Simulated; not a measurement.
# LiTaF6 (R-3):Li_i (6-fold void), thermodynamic levels from a 64-atom cell

Wanted: the transition levels of a self-interstitial in LiTaF6 (R-3), from a cell of 64 host atoms with 1 Li put in.

Program: an electronic-structure code. Level of theory: place-levels on PBEsol runs: charge-transition levels and formation energies with image-charge correction and potential alignment at the atomic sites. Results are calculated unless marked as measured.

In doubt: warnings of the run leave room for a lower electronic state (in some of the runs), so energies may not be the lowest and differences between runs may mislead.

### 1. Starting point

The cell holds 65 atoms: 9 Li, 8 Ta and 48 F. Cell: a = 11.134 Å, b = 11.134 Å, c = 11.134 Å, α = 60.0°, β = 60.0°, γ = 60.0°. It derives from LiTaF6 (space group R-3). Nearest the centre at fractional (0.403, 0.403, 0.403): Li65 at 0.00 Å, F19 at 2.19 Å, F36 at 2.19 Å, F13 at 2.19 Å, Ta58 at 2.65 Å, F14 at 2.86 Å, F23 at 2.86 Å, F40 at 2.86 Å.

Known beforehand: the electronic dielectric constant, 2.05, and the static one, 6.02, from a response run on this crystal (DFPT, PBEsol) at that run's own cell.

The cell's shortest repeat is 11.1 Å.

### 2. The runs of each charge state

Levels follow from differences of total energies between charge states, each relaxed by itself.

Each atom starts 0.05 Å or so off its site in a random direction: a symmetric start keeps its symmetry, and would miss off-centre moves and Jahn–Teller distortions. Forces are taken at one point at (¼, ¼, ¼). The cell holds 1 electron more than the neutral one, with a uniform background that keeps it neutral on the whole.

The sampling was tested on the host first: at the k-points planned (1x1x1 shifted 0.25 0.25 0.25) its energy lies 0.001 eV an atom from the dense-mesh value, under the bound of 0.02 eV set for this test; that bounds the host's error, not the defect's.

One of the inputs; charge, spin and start change from state to state.

The input, qm1.relax_smeared/input.yaml:

```yaml
crystal:
  lattice:
    - [5.56337654, 3.21201698, 9.09339948]
    - [-5.56337654, 3.21201698, 9.09339948]
    - [0.0, -6.42403385, 9.09339952]
  atoms:
    - { symbol: Li, position: [0.25, 0.25, 0.25] }
    - { symbol: Ta, position: [0.0, 0.0, 0.0] }
    - { symbol: F, position: [0.37582076, 0.12111146, 0.38199118] }
    - { symbol: F, position: [0.12111146, 0.38199118, 0.37582076] }
    - { symbol: F, position: [0.38199118, 0.37582076, 0.12111146] }
[... 3 atom lines left out ...]
    - { symbol: Li, position: [0.25, 0.25, 0.75] }
[... 3 atom lines left out ...]
    - { symbol: F, position: [0.38199118, 0.37582076, 0.62111146] }
    - { symbol: F, position: [0.12417924, 0.37888854, 0.61800882] }
    - { symbol: F, position: [0.37888854, 0.11800882, 0.62417924] }
[... 1 atom line left out ...]
    - { symbol: Li, position: [0.25, 0.75, 0.25] }
[... 1 atom line left out ...]
    - { symbol: F, position: [0.37582076, 0.62111146, 0.38199118] }
[... 3 atom lines left out ...]
    - { symbol: F, position: [0.37888854, 0.61800882, 0.12417924] }
    - { symbol: F, position: [0.11800882, 0.62417924, 0.37888854] }
[... 1 atom line left out ...]
    - { symbol: Ta, position: [0.0, 0.5, 0.5] }
[... 6 atom lines left out ...]
    - { symbol: Li, position: [0.75, 0.25, 0.25] }
[... 2 atom lines left out ...]
    - { symbol: F, position: [0.62111146, 0.38199118, 0.37582076] }
[... 1 atom line left out ...]
    - { symbol: F, position: [0.62417924, 0.37888854, 0.11800882] }
[... 1 atom line left out ...]
    - { symbol: F, position: [0.61800882, 0.12417924, 0.37888854] }
[... 1 atom line left out ...]
    - { symbol: Ta, position: [0.5, 0.0, 0.5] }
[... 7 atom lines left out ...]
    - { symbol: Ta, position: [0.5, 0.5, 0.0] }
[... 7 atom lines left out ...]
    - { symbol: Ta, position: [0.5, 0.5, 0.5] }
[... 6 atom lines left out ...]
    - { symbol: Li, position: [0.403011, 0.403011, 0.403011] }
  host:
    repeats: [2, 2, 2]
    atoms:
      - { symbol: Li, position: [0.5, 0.5, 0.5] }
      - { symbol: Ta, position: [0.0, 0.0, 0.0] }
      # ... 6 more atoms of the perfect host
total_charge: -1
basis:
  ecutwfc: 420
  xc_grid: 2
hamiltonian:
  xc: pbesol
kpoints:
  mp_grid: { grid: [1, 1, 1], shift: [0.25, 0.25, 0.25] }
scf:
  occupations: { method: fermi_dirac, width: 0.01 }
  max_iter: 100
output:
  forces: true
  charged_corrections:
    epsilon: 2.05
    static_epsilon: 6.02
    defect_position: [0.403011, 0.403011, 0.403011]
relax:
  f_tol: 0.02
  max_steps: 80
  random_displacement: { amplitude: 0.05, seed: 650 }
checkpoint:
  write: "../qm1.relax_smeared.run"
  compress: false
  write_wavefunctions: true
  write_every: 100000
```

Started as:

```
$ dft run input.yaml --threads 4 --pin off --max-ram 7536MiB --backend cpu --events-out ev --progress --plain --runs-dir out
```

Defect states can disperse in a cell of this size, so the energy is taken again at a 2×2×2 shifted mesh, on the relaxed structure.

The run of this state that the levels use, under PBEsol:

The input, qm1.point/input.yaml:

```yaml
crystal:
  checkpoint: "../qm1.relax_smeared.run"
  host: checkpoint
total_charge: -1
basis:
  ecutwfc: 420
  xc_grid: 2
hamiltonian:
  xc: pbesol
kpoints:
  mp_grid: { grid: [2, 2, 2], shift: [0.5, 0.5, 0.5] }
scf:
  occupations: { method: fermi_dirac, width: 0.01 }
  max_iter: 100
output:
  forces: true
  eigenvalues: true
  charged_corrections:
    epsilon: 2.05
    static_epsilon: 6.02
    defect_position: [0.403011, 0.403011, 0.403011]
  eigenstates: { localisation: true }
  populations: true
  band_densities: [{ bands: [v1, v1] }, { bands: [c1, c1] }]
  write_density: true
  write_potential: true
  volumetric_format: npy
checkpoint:
  read: "../qm1.relax_smeared.run"
  write: "../qm1.point.run"
  compress: false
  write_wavefunctions: false
  write_every: 100000
```

Relaxations under PBEsol at one point at (¼, ¼, ¼); times on 4 threads of Intel Xeon Platinum 8259CL at 2.50GHz (Skylake/Cascade Lake), shared host:

```tsv
charge	moment (μB)	occupations	outcome	steps	largest displacement against the far atoms (Å)	time
−1	0	fixed	not converged	-	-	1.8 min
−1	0	fermi-dirac	converged	11	0.80	8.6 min
0	1	fixed	converged	16	1.63	15 min
+1	0	fixed	converged	16	1.24	2.7 min
−1	2	fixed	converged	17	1.57	16 min
```

Single points under PBEsol at a 2×2×2 shifted mesh; times on 4 threads of Intel Xeon Platinum 8259CL at 2.50GHz (Skylake/Cascade Lake), shared host:

```tsv
charge	moment (μB)	occupations	outcome	time
−1	0	fermi-dirac	converged	95 s
0	1	fermi-dirac	converged	3.6 min
+1	0	fermi-dirac	converged	79 s
−1	2	fermi-dirac	converged	10 min
```

Distances (Å) from Li65 to the nearest atoms after relaxation with PBEsol:

```tsv
charge	moment (μB)	1.	2.	3.	4.	5.	6.
−1	0	F 1.91	F 1.91	F 1.97	F 2.20	F 2.26	Li 2.69
−1	2	F 1.87	F 1.88	F 1.88	F 1.88	Li 2.89	Li 2.90
0	1	F 1.88	F 1.88	F 1.88	F 1.88	Li 2.90	Li 2.90
+1	0	F 1.90	F 1.90	F 1.93	F 1.93	Ta 2.96	Ta 2.96
```

### 3. Placing the levels, PBEsol

A charged cell interacts with its images and the background, and its potential has another zero than the host's. place-levels removes the first by a point-charge model, screened by the static dielectric constant since the ions have relaxed around the charge, and the second by comparing potentials at atoms far from the defect.

The host is a run of the defect-free crystal in the same cutoffs, grids and k-points, so that basis and sampling errors cancel in part in the differences. Its band edges come from a run of the primitive cell that searches the zone for them. Chemical potentials are energies per atom of Li (bcc), run with the same functional and cutoff.

The input, levels.point.yaml:

```yaml
host:
  run: host.point.run
  levels_from: { run: edges.point.run }
states: [qm1.point.run, q0_M1.point.run, qp1.point.run, qm1_M2.point.run]
geometry_from:
  qm1.point.run: qm1.relax_smeared.run
  q0_M1.point.run: q0_M1.relax.run
  qp1.point.run: qp1.relax.run
  qm1_M2.point.run: qm1_M2.relax.run
  host.point.run: host.relax.run
chemical_potentials:
  Li:
    energy: -202.99658
    dataset: "<sha256 of the dataset>"
epsilon: 2.05
static_epsilon: 6.02
vertical:
  - { from: qm1.point.run, to: qm1.point_neutral.run }
  - { from: qp1.point.run, to: qp1.point_neutral.run }
  - { from: qm1_M2.point.run, to: qm1_M2.point_neutral.run }
```

Started as:

```
$ dft place-levels levels.point.yaml -- --threads 4 --pin off --max-ram 7536MiB
```

Numbers of over 12 decimals in the logs are rounded to 6 here.

The program printed:

```text
[... repeated set-up lines and file paths are left out, and long positions are rounded to six places ...]
(+1/0) 5.835 eV above the valence edge, 0.514 eV under the conduction edge
(0/-1) 6.352 eV above the valence edge (+6.533 eV without the band-filling correction), in the conduction band
formation energy of charge +1: -6.048 eV with the Fermi level at the valence edge
formation energy of charge 0: -0.213 eV with the Fermi level at the valence edge
formation energy of charge -1: +6.139 eV with the Fermi level at the valence edge
vertical -1 to 0: no energy, since no alignment is typed
  the change from vertical[0].from (qm1.point.run) to vertical[0].to (qm1.point_neutral.run): by its potential at epsilon 2.05 it stands at 0.025 0.961 0.965, with an rms radius of about 6.3 Å (3.5 3.7 3.7 Å across the planes of the cell's vectors); [...]
vertical +1 to 0: no energy, since no alignment is typed
  the change from vertical[1].from (qp1.point.run) to vertical[1].to (qp1.point_neutral.run): by its potential at epsilon 2.05 it stands at 0.499 0.498 0.677, with an rms radius of about 4.8 Å (2.3 2.3 3.6 Å across the planes of the cell's vectors); [...]
vertical -1 to 0: no energy, since no alignment is typed
  the change from vertical[2].from (qm1_M2.point.run) to vertical[2].to (qm1_M2.point_neutral.run): by its potential at epsilon 2.05 it stands at 0.491 0.674 0.485, with an rms radius of about 7.2 Å (4.2 4.1 4.2 Å across the planes of the cell's vectors); [...]
  edges by pbesol of host.levels_from (edges.point.run), its mesh sampled to repeats of 33.38 Å (the valence edge +0.023 eV and the conduction edge -0.011 eV from those of the host's own run), gap 6.348 eV; the host is sampled to repeats of 22.25 Å
  the defect's cells are sampled to repeats of 22.25 Å, like sampling
  charge +1: -118779.1617 eV with its correction of +0.412 eV, at epsilon 6.02, aligned at sites: +0.0635 eV, mean over 23 atomic sites at or beyond 5.56 Å from the defect at [0.4030, 0.4030, 0.4030], with -0.000326 for the charge's moments and without [...]
  charge 0: +0.000 eV for its dipole among its images, +0.000 omitted
  states[1] (q0_M1.point.run): levels filled in part (TS 0.005 eV): its energy is of no whole electron's
  charge -1: -118768.7109 eV with its correction of +0.011 eV, at epsilon 6.02, aligned at sites: +0.3375 eV, mean over 23 atomic sites at or beyond 5.56 Å from the defect at [0.4030, 0.4030, 0.4030], with +0.000000 for the charge's moments and without [...]
  states[3] (qm1_M2.point.run): levels filled in part (TS 0.018 eV): its energy is of no whole electron's
  charge -1: states[0] (qm1.point.run) stands 0.174 eV higher, with a moment of 0.00 μB against 2.00
  states[0] (qm1.point.run): levels filled in part (TS 0.040 eV): its energy is of no whole electron's
  of states[2] (qp1.point.run): it parts from the run at its places by a charge that spreads by about 3.6 Å along one vector (1.6 Å or more is wide), by its potential at epsilon 2.05, taken for that of held ions (one typed too small widens it), where the cell [...]
  of states[1] (q0_M1.point.run): 2 of its atoms bear a moment where their sites in the host bear none, a quarter or more of an element's: the host was run without spin, so run it with spin; [...]
  of states[3] (qm1_M2.point.run): it parts from the run at its places by a charge that spreads by about 4.2 Å along one vector (1.6 Å or more is wide), by its potential at epsilon 2.05, taken for that of held ions (one typed too small widens it), where the [...]
  of states[0] (qm1.point.run): it parts from the run at its places by a charge that spreads by about 3.7 Å along one vector (1.6 Å or more is wide), by its potential at epsilon 2.05, taken for that of held ions (one typed too small widens it), where the cell [...]
  vertical[0].from (qm1.point.run): levels filled in part (TS 0.040 eV): its energy is of no whole electron's
  of vertical[0].from (qm1.point.run): its displacements don't fall off away from the defect: farther atoms stand 0.121 Å off the host's places. [...]
  vertical[0].to (qm1.point_neutral.run): levels filled in part (TS 0.013 eV): its energy is of no whole electron's
  of vertical[0].to (qm1.point_neutral.run): its displacements don't fall off away from the defect: farther atoms stand 0.121 Å off the host's places. [...]
  of vertical[1].from (qp1.point.run): its displacements don't fall off away from the defect: farther atoms stand 0.091 Å off the host's places. [...]
  vertical[1].to (qp1.point_neutral.run): levels filled in part (TS 0.015 eV): its energy is of no whole electron's
  of vertical[1].to (qp1.point_neutral.run): its displacements don't fall off away from the defect: farther atoms stand 0.091 Å off the host's places. [...]
  vertical[2].from (qm1_M2.point.run): levels filled in part (TS 0.018 eV): its energy is of no whole electron's
  of vertical[2].from (qm1_M2.point.run): 2 of its atoms bear a moment where their sites in the host bear none, a quarter or more of an element's: the host was run without spin, so run it with spin; [...]
  vertical[2].to (qm1_M2.point_neutral.run): levels filled in part (TS 0.006 eV): its energy is of no whole electron's
  of vertical[2].to (qm1_M2.point_neutral.run): its displacements don't fall off away from the defect: farther atoms stand 0.08 Å off the host's places. [...]
```

Run time: 0.89 s. Hardware: 4 threads of Intel Xeon Platinum 8259CL at 2.50GHz (Skylake/Cascade Lake), shared host.

Levels between the charges placed, in eV above the valence top:

```tsv
	gap (eV)	(+1/0)	(0/−1)
PBEsol	6.35	5.83	6.35
```

Corrections by state:

```tsv
charge	moment (μB)	image terms and alignment (eV)	band filling (eV)	ε used	over the lowest of its charge, as the program ranks them, band filling apart (eV)
+1	0.0	0.412	-	6.02	0.000
0	1.0	0.000	-	-	0.000
−1	2.0	0.011	-0.181	6.02	0.000
−1	0.0	-0.021	-	6.02	0.174
```

The charged structures listed were also run neutral, and place-levels reads from each pair, by the potential or the spins, how wide the charge is by which they differ; that can be the carrier of either run.

```tsv
charge	rms radius (Å)	spread where it is widest against the cell (Å)	wide from (Å)	reading
+1	4.8	3.56	1.57	wide
−1	7.2	4.22	1.57	wide
```

The neutral runs of these pairs need not share the spin of the lowest neutral state, and very wide values only mean spread over the cell.

From the program's caveats on the states, each cut to its opening words:

- charge +1: it parts from the run at its places by a charge that spreads by about 3.6 Å along one vector (1.6 Å or more is wide), by its potential at epsilon 2.05, taken [...]
- charge +1: its alignment with the host at atomic sites is doubtful: the mean over the far sites moves by +0.0587 eV from their farther parts to their nearer, more than [...]
- charge +1: the far atoms show a dipole or second moment of the defect's charge, for which the correction takes or leaves out 0.228 eV: further moments aren't read, and [...]
- charge +1: its displacements don't fall off away from the defect: farther atoms stand 0.091 Å off the host's places
- charge 0 (1 μB), −1 (2 μB): 2 of its atoms bear a moment where their sites in the host bear none, a quarter or more of an element's: the host was run without spin, so run it with spin
- charge 0 (1 μB): its displacements don't fall off away from the defect: farther atoms stand 0.044 Å off the host's places
- charge −1 (2 μB): it parts from the run at its places by a charge that spreads by about 4.2 Å along one vector (1.6 Å or more is wide), by its potential at epsilon 2.05, taken [...]
- charge −1 (2 μB): a band-filling correction moves a carrier to the host's band edge, which changes its energy by -0.181 eV
- charge −1 (2 μB): its displacements don't fall off away from the defect: farther atoms stand 0.08 Å off the host's places
- charge −1: it parts from the run at its places by a charge that spreads by about 3.7 Å along one vector (1.6 Å or more is wide), by its potential at epsilon 2.05, taken [...]
- charge −1: its displacements don't fall off away from the defect: farther atoms stand 0.121 Å off the host's places

Chemical potentials of the elements' reference phases, run alike. Formation energies (elemental references), with the Fermi level at the valence top and at the conduction bottom (gap 6.35 eV):

```tsv
charge	at valence top (eV)	at conduction bottom (eV)	correction included (eV)
+1	-6.05	0.30	0.41
0	-0.21	-0.21	0.00
−1	6.14	-0.21	-0.17
```

Fermi level (eV), lowest formation energy (eV) and a bar from the least value:
```
     0.00      -6.05 
     0.58      -5.47 ###
     1.15      -4.89 ######
     1.73      -4.32 #########
     2.31      -3.74 ############
     2.88      -3.16 ###############
     3.47      -2.58 ##################
     4.04      -2.01 #####################
     4.62      -1.43 ########################
     5.20      -0.85 ###########################
     5.77      -0.28 ##############################
     6.35      -0.21 ##############################
```

### 4. Results

* gap of the host: 6.35 eV (PBEsol)
* level (plus 1/0): 5.83 eV above the valence top
* level (0/minus 1): 6.35 eV above the valence top, at the conduction bottom (6.53 eV above the valence top without the band-filling term)
* lowest of the charges placed, just above the valence top (0.02 eV): +1
* lowest of the charges placed, just below the conduction bottom (0.02 eV): 0
* lowest formation energy at mid-gap of the charges run, elemental references: -2.87 eV

What this shows: Of the charges placed (−1, 0 and +1), the lowest changes at 5.83 eV (+1/0) above the valence top, in a gap of 6.35 eV. Charges above +1 were not placed, so these runs say nothing of levels that involve them. States placed: +1 at 0 μB; 0 at 1 μB; −1 at 2 μB and 0 μB. Other spin states or structures, where not listed, weren't placed. The program finds carriers beyond a band edge of the host and adds a band-filling term at charge −1 (-0.18 eV); steps to such a charge show no bound level, and a defect level inside a band would be read the same way. At charge −1, 0 and +1 the atom put in ends up to 1.6 Å from its starting place, so the name tells the start alone and the levels can join different sites. The lowest formation energy (elemental references) is negative across the gap, so the defect would form by itself: these chemical potentials lie beyond what competing compounds allow, or the host is unstable against it. The program doubts the alignment of potentials for at least one state, a sign that the cell is small. Keep in mind: PBEsol makes the gap too small and tends to spread out bound carriers; where a gas molecule sets a chemical potential or the host's formation energy, its binding is uncorrected; spin–orbit coupling, which can matter with heavy atoms, is left out.

[Logs are printed without paths, hosts, clocks, repeated set-up lines and the standing remarks that a program may print on its own settings, such as how far it seeks lower states.]

[Hosts, paths, dates, database ids (printed as entryN), source tags and the programs' standing remarks are cut or masked in the printed files.]

[Where a table of states has a column of steps, it counts the stored structures, which are thinned; the runs took as many ionic steps or more.]

[A defect's name tells the site on which it was built; relaxed atoms can leave that site.]

[For some hosts the program warned that the k-mesh of the response run may be too coarse for force constants and the static dielectric constant; such warnings are not shown here.]
